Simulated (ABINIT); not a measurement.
# Beyond one shot: Mg2Ge (Fm-3m)

Aim: iterate the self-energy on Mg2Ge (Fm-3m) and follow the gap from cycle to cycle.

Program: ABINIT 10.8.3. Level of theory: PBE and many-body steps on it, plane waves. Results are calculated unless marked as measured.

The database entry behind the starting cell differs from later determinations by our own check (0.1 to 0.3 % short, probably kX units), so it need not match the best structure at ambient conditions.

**1. The starting structure**

The structure is cubic, space group Fm-3m (No. 225). Conventional cell: a = 6.378 Å, b = 6.378 Å, c = 6.378 Å, α = 90.00°, β = 90.00°, γ = 90.00°. Nearest to Mg lie 4 Ge at 2.76 Å. Ge has 8 Mg at 2.76 Å nearest. Farther neighbours are not listed.

Coordinates:

```cif
data_structure
_symmetry_space_group_name_H-M 'Fm-3m'
_symmetry_Int_Tables_number 225
_cell_length_a 6.3780
_cell_length_b 6.3780
_cell_length_c 6.3780
_cell_angle_alpha 90.000
_cell_angle_beta 90.000
_cell_angle_gamma 90.000
_cell_volume 259.45
loop_
_atom_site_label
_atom_site_type_symbol
_atom_site_symmetry_multiplicity
_atom_site_Wyckoff_symbol
_atom_site_fract_x
_atom_site_fract_y
_atom_site_fract_z
_atom_site_occupancy
Mg1 Mg 8 c 0.25000 0.75000 0.75000 1
Ge1 Ge 4 a 0.00000 0.00000 0.00000 1
```

The cell and positions come from the Crystallography Open Database and are kept as given unless a step says otherwise.

**2. Empty states on the mesh, 4×4×4 mesh, 156 bands**

This step: ABINIT 10.8.3; DFT, PBE, plane waves, norm-conserving pseudopotentials.

The sums over transitions need many empty states on a uniform mesh; this step solves for them.

Input file run.abi:

```
acell 3*1.0 Angstrom
rprim 
  -0.000000000000 3.189000000000 3.189000000000
  3.189000000000 -0.000000000000 3.189000000000
  3.189000000000 3.189000000000 -0.000000000000
ntypat 2
znucl 12 32
natom 3
typat 1 1 2
xred 
  0.250000000000 0.250000000000 0.250000000000
  0.750000000000 0.750000000000 0.750000000000
  0.000000000000 0.000000000000 0.000000000000
pp_dirpath "pseudos"
pseudos "Mg.upf, Ge.upf"
ecut 56
ngkpt 4 4 4
nshiftk 1
shiftk 0 0 0
kptopt 1
chksymbreak 0
iscf -2
irdden 1
istwfk *1
nband 156
nbdbuf 14
tolwfr 1e-09
nstep 60
prtvol 0
indata_prefix "in"
outdata_prefix "out"
tmpdata_prefix "tmp"
```

Run with:

```
$ OMP_NUM_THREADS=1 mpirun -n 4 abinit run.abi > log
```

Numbers of over 12 decimals in the logs are rounded to 6 here.

Log:

```text
.Version 10.8.3 of ABINIT. v10.8.2 released Aug 2026.

 Symmetries : space group Fm -3 m (#225); Bravais cF (face-center cubic)
[... echo of the input left out ...]
== DATASET  1 ==================================================================
-   mpi_nproc: 4, omp_nthreads: 1 (-1 if OMP is not activated)

--- !DatasetInfo
iteration_state: {dtset: 1, }
dimensions: {natom: 3, nkpt: 8, mband: 156, nsppol: 1, nspinor: 1, nspden: 1, mpw: 8801, }
cutoff_energies: {ecut:  56.0, pawecutdg:  -1.0, }
[...]
3.02395    3.02395    3.02395    3.03489    3.03489    3.06082    3.06082    3.07091
   3.07091    3.07091    3.08671    3.08671    3.08671    3.12148    3.12148    3.17605
   3.24190    3.24190    3.24193    3.35080
 prteigrs : prtvol=0 or 1, do not print more k-points.

== END DATASET(S) ==============================================================
================================================================================

 -outvars: echo values of variables after computation  --------
            nband         156
             nkpt           8
          spgroup         225
 [... the other variables as echoed above ...]

 Calculation completed.
```

Run time: 87 s. Hardware: 4 MPI ranks of Intel Xeon 6975P-C (Granite Rapids), shared host; peak memory 0.58 GiB; 5.8 min of CPU time.

This step gave:

| Quantity | Value |
| --- | --- |
| gap | 0.1350 eV |
| k of the valence top | 0, 0, 0 |
| k of the conduction bottom | 0.5, 0.5, 0 |
| least direct gap | 1.045 eV |
| k points computed | 8 |
| lowest point of the top converged band, above the valence top | 77.4586 eV |

On this mesh the gap is 0.135 eV.

The density comes from a self-consistent run that is not shown.

**3. Screening, 4×4×4 mesh, 142 bands, screening to 130.6 eV**

The RPA dielectric matrix is built and inverted for each q.

This step: RPA screening on PBE, plane waves, norm-conserving pseudopotentials.

Edit run.abi of step 2 so:

```diff
@@ -21,10 +21,11 @@
 chksymbreak 0
-iscf -2
-irdden 1
 istwfk *1
-nband 156
-nbdbuf 14
-tolwfr 1e-09
-nstep 60
-prtvol 0
+occopt 1
+irdwfk 1
+optdriver 3
+nband 142
+ecuteps 4.8
+inclvkb 2
+awtr 1
+symchi 1
 indata_prefix "in"
```

Log:

```text
.Version 10.8.3 of ABINIT. v10.8.2 released Aug 2026.

 Symmetries : space group Fm -3 m (#225); Bravais cF (face-center cubic)
[... echo of the input left out ...]
== DATASET  1 ==================================================================
-   mpi_nproc: 4, omp_nthreads: 1 (-1 if OMP is not activated)

--- !DatasetInfo
iteration_state: {dtset: 1, }
dimensions: {natom: 3, nkpt: 8, mband: 142, nsppol: 1, nspinor: 1, nspden: 1, mpw: 8801, }
cutoff_energies: {ecut:  56.0, pawecutdg:  -1.0, }
electrons: {nelect:   4.20000000E+01, charge:   0.00000000E+00, occopt:   1.00000000E+00, tsmear:   1.00000000E-02, }

 SCREENING: Calculation of the susceptibility and dielectric matrices

 Based on a program developped by R.W. Godby, V. Olevano, G. Onida, and L. Reining.
 Incorporated in ABINIT by V. Olevano, G.-M. Rignanese, and M. Torrent.
.Using double precision arithmetic ; gwpc =  8

[... cell and pseudopotentials left out ...]
--------------------------------------------------------------------------------

 ==== K-mesh for the wavefunctions ====
 Number of points in the irreducible wedge :     8
[... list of points left out ...]
 Together with 48 symmetry operations and time-reversal symmetry
 yields    64 points in the full Brillouin Zone.

 ==== Q-mesh for the screening function ====
 Number of points in the irreducible wedge :     8
[... list of points left out ...]
 Together with 48 symmetry operations and time-reversal symmetry
 yields    64 points in the full Brillouin Zone.

 setmesh: FFT mesh size selected  =    40x   40x   40
          total number of points  =        64000

 vcoul_init : cutoff-mode = AUXILIARY_FUNCTION
 q-points for optical limit:   1
     1)      0.000010    0.000020    0.000030

- screening: taking advantage of time-reversal symmetry
- Maximum band index for partially occupied states nbvw = 21
- Remaining bands to be divided among processors   nbcw = 121
- Number of bands treated by each node ~30

 Number of electrons calculated from density =   42.0000; Expected =   42.0000
 average of density, n =  0.095953
 r_s =    1.3550
 omega_plasma =   29.8803 [eV]

 calculating chi0 at frequencies [eV] :
  1    0.000000E+00    0.000000E+00
  2    0.000000E+00    2.988031E+01

--------------------------------------------------------------------------------
  q-point number  1        q = ( 0.000000, 0.000000, 0.000000) [r.l.u.]
--------------------------------------------------------------------------------
[... chi0 elements left out ...]
 For q-point:  0.000010 0.000020 0.000030
  dielectric constant =  37.3661
  dielectric constant without local fields =  41.9648

  Average fulfillment of the sum rule on Im[epsilon] for q-point    1 :     42.44  [%]
[... wings left out ...]
  q-point number  2        q = ( 0.250000, 0.000000, 0.000000) [r.l.u.]
--------------------------------------------------------------------------------
[... chi0 elements left out ...]
  Average fulfillment of the sum rule on Im[epsilon] for q-point    2 :     47.93  [%]

 [... 6 further q-points ...]
```

Run time: 2.1 min. Hardware: 4 MPI ranks; peak memory 2.4 GiB.

Numbers from this step:

```
ε∞ with local fields, on this mesh, along the program's q direction : 37.37
the same without local fields                                       : 41.96
plasma frequency                                                    : 29.88 eV
plane waves in the screening matrix                                 : 229
```

Local fields lower ε∞ by 11 %.

**4. G0W0**

The self-energy is evaluated for the states that the input lists, and the levels follow from it, in one-shot runs by the linearised quasiparticle equation.

This step: G0W0 on PBE, plane waves, norm-conserving pseudopotentials.

Edit run.abi of step 3 so:

```diff
@@ -24,8 +24,17 @@
 irdwfk 1
-optdriver 3
+optdriver 4
 nband 142
+gwcalctyp 0
+ecutsigx 56
+symsigma 1
+nkptgw 2
+kptgw 
+  0.0000000000 0.0000000000 0.0000000000
+  0.5000000000 0.5000000000 0.0000000000
+bdgw 
+  19 25
+  20 23
 ecuteps 4.8
-inclvkb 2
-awtr 1
-symchi 1
+irdscr 1
+ppmodel 1
 indata_prefix "in"
```

Log:

```text
.Version 10.8.3 of ABINIT. v10.8.2 released Aug 2026.

 Symmetries : space group Fm -3 m (#225); Bravais cF (face-center cubic)
[... echo of the input left out ...]
== DATASET  1 ==================================================================
-   mpi_nproc: 4, omp_nthreads: 1 (-1 if OMP is not activated)

--- !DatasetInfo
iteration_state: {dtset: 1, }
dimensions: {natom: 3, nkpt: 8, mband: 142, nsppol: 1, nspinor: 1, nspden: 1, mpw: 8801, }
cutoff_energies: {ecut:  56.0, pawecutdg:  -1.0, }
electrons: {nelect:   4.20000000E+01, charge:   0.00000000E+00, occopt:   1.00000000E+00, tsmear:   1.00000000E-02, }

 SIGMA: Calculation of the GW corrections

 Based on a program developped by R.W. Godby, V. Olevano, G. Onida, and L. Reining.
 Incorporated in ABINIT by V. Olevano, G.-M. Rignanese, and M. Torrent.
.Using double precision arithmetic ; gwpc =  8

[... cell and pseudopotentials left out ...]
--------------------------------------------------------------------------------

 ==== K-mesh for the wavefunctions ====
 Number of points in the irreducible wedge :     8
[... list of points left out ...]
 Together with 48 symmetry operations and time-reversal symmetry
 yields    64 points in the full Brillouin Zone.

 ==== Q-mesh for screening function ====
 Number of points in the irreducible wedge :     8
[... list of points left out ...]
 Together with 48 symmetry operations and time-reversal symmetry
 yields    64 points in the full Brillouin Zone.

 vcoul_init : cutoff-mode = AUXILIARY_FUNCTION
 q-points for optical limit:   1
     1)      0.000010    0.000020    0.000030
 setmesh: FFT mesh size selected  =    60x   60x   60
          total number of points  =       216000

 Number of electrons calculated from density =   42.0000; Expected =   42.0000
 average of density, n =  0.095953
 r_s =    1.3550
 omega_plasma =   29.8803 [eV]

 === KS Band Gaps ===
  >>>> For spin  1
   Minimum direct gap =   1.0453 [eV], located at k-point      :   0.0000  0.0000  0.0000
   Fundamental gap    =   0.1347 [eV], Top of valence bands at :   0.0000  0.0000  0.0000
                                       Bottom of conduction at :   0.5000  0.5000  0.0000
 SIGMA fundamental parameters:
 PLASMON POLE MODEL  1
 number of plane-waves for SigmaX                 8801
 number of plane-waves for SigmaC and W            229
 number of plane-waves for wavefunctions          8801
 number of bands                                   142
 number of independent spin polarizations            1
 number of spinorial components                      1
 number of k-points in IBZ                           8
 number of q-points in IBZ                           8
 number of symmetry operations                      48
 number of k-points in BZ                           64
 number of q-points in BZ                           64
 number of frequencies for dSigma/dE                 9
 frequency step for dSigma/dE [eV]                0.25
 number of omega for Sigma on real axis              0
 max omega for Sigma on real axis  [eV]           0.00
 zcut for avoiding poles [eV]                     0.10

 EPSILON^-1 parameters (SCR file):
 dimension of the eps^-1 matrix on file            229
 dimension of the eps^-1 matrix used               229
 number of plane-waves for wavefunctions          8801
 number of bands                                   142
 number of q-points in IBZ                           8
 number of frequencies                               2
 number of real frequencies                          1
 number of imag frequencies                          1

 matrix elements of self-energy operator (all in [eV])

 Perturbative Calculation

--- !SelfEnergy_ee
iteration_state: {dtset: 1, }
kpoint     : [   0.000,    0.000,    0.000, ]
spin       : 1
KS_gap     :    1.045
QP_gap     :    1.607
Delta_QP_KS:    0.561
data: !SigmaeeData |
     Band     E0 <VxcDFT>   SigX SigC(E0)      Z dSigC/dE  Sig(E)    E-E0       E
       19   4.964 -11.379 -12.605   0.651   0.777  -0.288 -11.825  -0.446   4.518
       20   4.964 -11.379 -12.605   0.651   0.777  -0.288 -11.825  -0.446   4.518
       21   4.964 -11.379 -12.605   0.651   0.777  -0.288 -11.825  -0.446   4.518
       22   6.009 -11.247  -7.331  -3.769   0.783  -0.277 -11.132   0.115   6.125
       23   7.774  -9.833  -5.688  -4.049   0.777  -0.288  -9.758   0.075   7.849
       24   7.774  -9.833  -5.688  -4.049   0.777  -0.288  -9.758   0.075   7.849
       25   7.774  -9.833  -5.688  -4.049   0.777  -0.288  -9.758   0.075   7.849

--- !SelfEnergy_ee
iteration_state: {dtset: 1, }
kpoint     : [   0.500,    0.500,    0.000, ]
spin       : 1
KS_gap     :    2.156
QP_gap     :    2.560
Delta_QP_KS:    0.404
data: !SigmaeeData |
     Band     E0 <VxcDFT>   SigX SigC(E0)      Z dSigC/dE  Sig(E)    E-E0       E
       20   2.942 -10.548 -12.606   1.352   0.764  -0.309 -11.087  -0.539   2.403
       21   2.942 -10.548 -12.606   1.352   0.764  -0.309 -11.087  -0.539   2.403
       22   5.099  -8.133  -4.808  -3.497   0.789  -0.267  -8.269  -0.136   4.963
       23   5.507  -9.743  -6.202  -3.586   0.783  -0.277  -9.778  -0.035   5.472

== END DATASET(S) ==============================================================
================================================================================

 -outvars: echo values of variables after computation  --------
           etotal      0.0000000000E+00
            nband         142
             nkpt           8
          spgroup         225
 [... the other variables as echoed above ...]

 Calculation completed.
```

It took 15 s on 4 MPI ranks; peak memory 2 GiB.

Numbers from this step:

```yaml
g0w0_gap_on_the_points_computed: 0.4450 eV
starting_gap_on_the_mesh: 0.1350 eV
k_of_the_valence_top: 0, 0, 0
k_of_the_conduction_bottom: 0.5, 0.5, 0
z_at_the_valence_top: 0.777
z_at_the_conduction_bottom: 0.789
least_direct_g0w0_gap_on_the_computed_points: 1.607 eV
```

The gap on the mesh goes from 0.13 eV to 0.45 eV, a correction of +0.31 eV.

**5. evGW0, cycle 1**

This step: evGW0 on PBE, plane waves, norm-conserving pseudopotentials.

Edit run.abi of step 4 so:

```diff
@@ -26,12 +26,24 @@
 nband 142
-gwcalctyp 0
+gwcalctyp 10
 ecutsigx 56
 symsigma 1
-nkptgw 2
+nkptgw 8
 kptgw 
   0.0000000000 0.0000000000 0.0000000000
+  0.2500000000 0.0000000000 0.0000000000
+  0.5000000000 0.0000000000 0.0000000000
+  0.2500000000 0.2500000000 0.0000000000
+  0.5000000000 0.2500000000 0.0000000000
+  -0.2500000000 0.2500000000 0.0000000000
   0.5000000000 0.5000000000 0.0000000000
+  -0.2500000000 0.5000000000 0.2500000000
 bdgw 
-  19 25
-  20 23
+  18 25
+  18 25
+  18 25
+  18 25
+  18 25
+  18 25
+  18 25
+  18 25
 ecuteps 4.8
```

Log:

```text
.Version 10.8.3 of ABINIT. v10.8.2 released Aug 2026.

 Symmetries : space group Fm -3 m (#225); Bravais cF (face-center cubic)
[... echo of the input left out ...]
== DATASET  1 ==================================================================
-   mpi_nproc: 4, omp_nthreads: 1 (-1 if OMP is not activated)

--- !DatasetInfo
iteration_state: {dtset: 1, }
dimensions: {natom: 3, nkpt: 8, mband: 142, nsppol: 1, nspinor: 1, nspden: 1, mpw: 8801, }
cutoff_energies: {ecut:  56.0, pawecutdg:  -1.0, }
electrons: {nelect:   4.20000000E+01, charge:   0.00000000E+00, occopt:   1.00000000E+00, tsmear:   1.00000000E-02, }

 SIGMA: Calculation of the GW corrections

 Based on a program developped by R.W. Godby, V. Olevano, G. Onida, and L. Reining.
 Incorporated in ABINIT by V. Olevano, G.-M. Rignanese, and M. Torrent.
.Using double precision arithmetic ; gwpc =  8

[... cell and pseudopotentials left out ...]
--------------------------------------------------------------------------------

 ==== K-mesh for the wavefunctions ====
 Number of points in the irreducible wedge :     8
[... list of points left out ...]
 Together with 48 symmetry operations and time-reversal symmetry
 yields    64 points in the full Brillouin Zone.

 ==== Q-mesh for screening function ====
 Number of points in the irreducible wedge :     8
[... list of points left out ...]
 Together with 48 symmetry operations and time-reversal symmetry
 yields    64 points in the full Brillouin Zone.

 vcoul_init : cutoff-mode = AUXILIARY_FUNCTION
 q-points for optical limit:   1
     1)      0.000010    0.000020    0.000030
 setmesh: FFT mesh size selected  =    60x   60x   60
          total number of points  =       216000

 Number of electrons calculated from density =   42.0000; Expected =   42.0000
[...]
spin       : 1
KS_gap     :    2.156
QP_gap     :    2.560
Delta_QP_KS:    0.404
data: !SigmaeeData |
     Band     E_DFT   <VxcDFT>   E(N-1)  <Hhartree>   SigX  SigC[E(N-1)]    Z     dSigC/dE  Sig[E(N)]  DeltaE  E(N)_pert E(N)_diago
[...]
--- !SelfEnergy_ee
iteration_state: {dtset: 1, }
kpoint     : [  -0.250,    0.500,    0.250, ]
spin       : 1
KS_gap     :    5.498
QP_gap     :    5.930
Delta_QP_KS:    0.432
data: !SigmaeeData |
     Band     E_DFT   <VxcDFT>   E(N-1)  <Hhartree>   SigX  SigC[E(N-1)]    Z     dSigC/dE  Sig[E(N)]  DeltaE  E(N)_pert E(N)_diago
[...]
24     8.747   -10.289     8.747    19.036    -5.766    -4.441     0.771    -0.297   -10.226     0.063     8.810     8.829
       25     8.747   -10.289     8.747    19.036    -5.766    -4.441     0.771    -0.297   -10.226     0.063     8.810     8.829

 New Fermi energy :        1.711923E-01 Ha ,    4.658380E+00 eV

 === QP Band Gaps ===
  >>>> For spin  1
   Minimum direct gap =   1.7667 [eV], located at k-point      :   0.0000  0.0000  0.0000
   Fundamental gap    =   0.5372 [eV], Top of valence bands at :   0.0000  0.0000  0.0000
                                       Bottom of conduction at :   0.5000  0.5000  0.0000

 writing QP data on file : out_QPS

 Convergence of QP corrections
 >>>>> For spin  1 <<<<<
.  kptgw no:  1; Maximum DeltaE = (   0.000   0.000) for band index:  2
.  kptgw no:  2; Maximum DeltaE = (   0.000   0.000) for band index:  2
.  kptgw no:  3; Maximum DeltaE = (  -0.171  -0.005) for band index:  2
[...]
.  kptgw no:  7; Maximum DeltaE = (  -0.252   0.000) for band index:  2
.  kptgw no:  8; Maximum DeltaE = (  -0.241   0.001) for band index:  2

== END DATASET(S) ==============================================================
================================================================================

 -outvars: echo values of variables after computation  --------
           etotal      0.0000000000E+00
            nband         142
             nkpt           8
          spgroup         225
 [... the other variables as echoed above ...]

 Calculation completed.
```

Wall time 2.2 min (4 MPI ranks); peak memory 2.6 GiB.

This step gave:

```yaml
quasiparticle_gap_on_the_mesh: 0.5370 eV
gap_of_the_density_functional_on_the_mesh: 0.1350 eV
k_of_the_valence_top: 0, 0, 0
k_of_the_conduction_bottom: 0.5, 0.5, 0
z_at_the_valence_top: 0.777
z_at_the_conduction_bottom: 0.789
least_direct_quasiparticle_gap_on_the_computed_points: 1.766 eV
```

Against G0W0 in ABINIT (4×4×4 mesh, 142 bands, screening to 130.6 eV, Godby-Needs plasmon pole), the gap moves by +0.092 eV. This first cycle still uses the starting levels; it takes the full correction, at all points of the mesh, and its linearised value is 0.445 eV.

**6. evGW0, cycle 2**

The corrected levels of the last cycle go back in.

Edit run.abi of step 5 so:

```diff
@@ -51,2 +51,3 @@
 ppmodel 1
+irdqps 1
 indata_prefix "in"
```

Log:

```text
.Version 10.8.3 of ABINIT. v10.8.2 released Aug 2026.

 Symmetries : space group Fm -3 m (#225); Bravais cF (face-center cubic)
[... echo of the input left out ...]
== DATASET  1 ==================================================================
-   mpi_nproc: 4, omp_nthreads: 1 (-1 if OMP is not activated)

--- !DatasetInfo
iteration_state: {dtset: 1, }
dimensions: {natom: 3, nkpt: 8, mband: 142, nsppol: 1, nspinor: 1, nspden: 1, mpw: 8801, }
cutoff_energies: {ecut:  56.0, pawecutdg:  -1.0, }
[...]
.  kptgw no:  3; Maximum DeltaE = (  -0.096   0.006) for band index:  2
[...]
.  kptgw no:  7; Maximum DeltaE = (  -0.029  -0.001) for band index:  2
.  kptgw no:  8; Maximum DeltaE = (  -0.048   0.001) for band index:  2

== END DATASET(S) ==============================================================
================================================================================

 -outvars: echo values of variables after computation  --------
           etotal      0.0000000000E+00
            nband         142
             nkpt           8
          spgroup         225
 [... the other variables as echoed above ...]

 Calculation completed.
```

Run time: 2.2 min. Hardware: 4 MPI ranks; peak memory 2.6 GiB; 8.8 min of CPU time.

Numbers from this step:

- quasiparticle gap on the mesh: 0.4850 eV
- gap of the density functional on the mesh: 0.1350 eV
- k of the valence top: 0, 0, 0
- k of the conduction bottom: 0.5, 0.5, 0
- least direct quasiparticle gap on the computed points: 1.662 eV

Against the cycle before, the gap moves by −0.052 eV.

(Continued in part 2 of 2.)

[Paths, hosts, dates, memory and timing lines, banners, echoed tables and standing remarks are left out of the program output.]

[Logs are printed without paths, hosts, clocks, repeated set-up lines and the standing remarks that a program may print on its own settings, such as how far it seeks lower states.]

[Runs of the session that timed out or met a known fault of the program may be left out.]

[Hosts, paths, dates, database ids (printed as entryN), source tags and the programs' standing remarks are cut or masked in the printed files.]

[G0W0 gaps are taken among the corrected bands and points alone; a level outside them can change the order at an edge.]

[Where the unnamed code stands beside ABINIT at settings called matched, ABINIT's density can come from a denser mesh and the files from another edition; pairs whose starting gaps differed by over 0.03 eV were left out, so agreement reads better than it is.]
